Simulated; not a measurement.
Planning a run of the program on SrHfO3 (Pm-3m). The input:

```yaml
crystal:
  lattice:
    - [4.1138, 0.0, 0.0]
    - [0.0, 4.1138, 0.0]
    - [0.0, 0.0, 4.1138]
  atoms:
    - { symbol: Sr, position: [0.5, 0.5, 0.5] }
    - { symbol: Hf, position: [0.0, 0.0, 0.0] }
    - { symbol: O, position: [0.5, 0.0, 0.0] }
    - { symbol: O, position: [0.0, 0.5, 0.0] }
    - { symbol: O, position: [0.0, 0.0, 0.5] }
kpoints:
  mp_grid: { grid: [6, 6, 6] }
hamiltonian:
  xc: lda
  pseudopotentials: { kind: paw, paw: { folder: soft_1 }, xc_functional: pbe }
scf:
  occupations: { method: fixed }
  n_extra_bands: 25
output:
  optics: { e_range: [0, 15], de: 0.05, sigma: 0.15, scissors: 1.875 }
```

```sh
dft run input.yaml --threads 3 --pin off --max-ram 92160MiB --backend cuda --events-out ev --progress --plain --runs-dir out --devices 1 --max-vram 13GiB
```

**Question.** Estimate wall time and host memory on 1 × NVIDIA H100 80GB HBM3 (shared by 6 runs) with 3 threads of AMD EPYC 7R13 (Zen 3), shared host.

It took 18 s; on shared hardware allow 9.2 s to 37 s. Peak host memory was 1.2 GiB.

[Paths, hosts, dates, memory and timing lines, banners, echoed tables and standing remarks are left out of the program output.]

[Logs are printed without paths, hosts, clocks, repeated set-up lines and the standing remarks that a program may print on its own settings, such as how far it seeks lower states.]

[Runs of the session that timed out or met a known fault of the program may be left out.]

[Cells called generated may have been cut or substituted from an entry of the Crystallography Open Database or the Materials Project.]

[Hosts, paths, dates, database ids (printed as entryN), source tags and the programs' standing remarks are cut or masked in the printed files.]
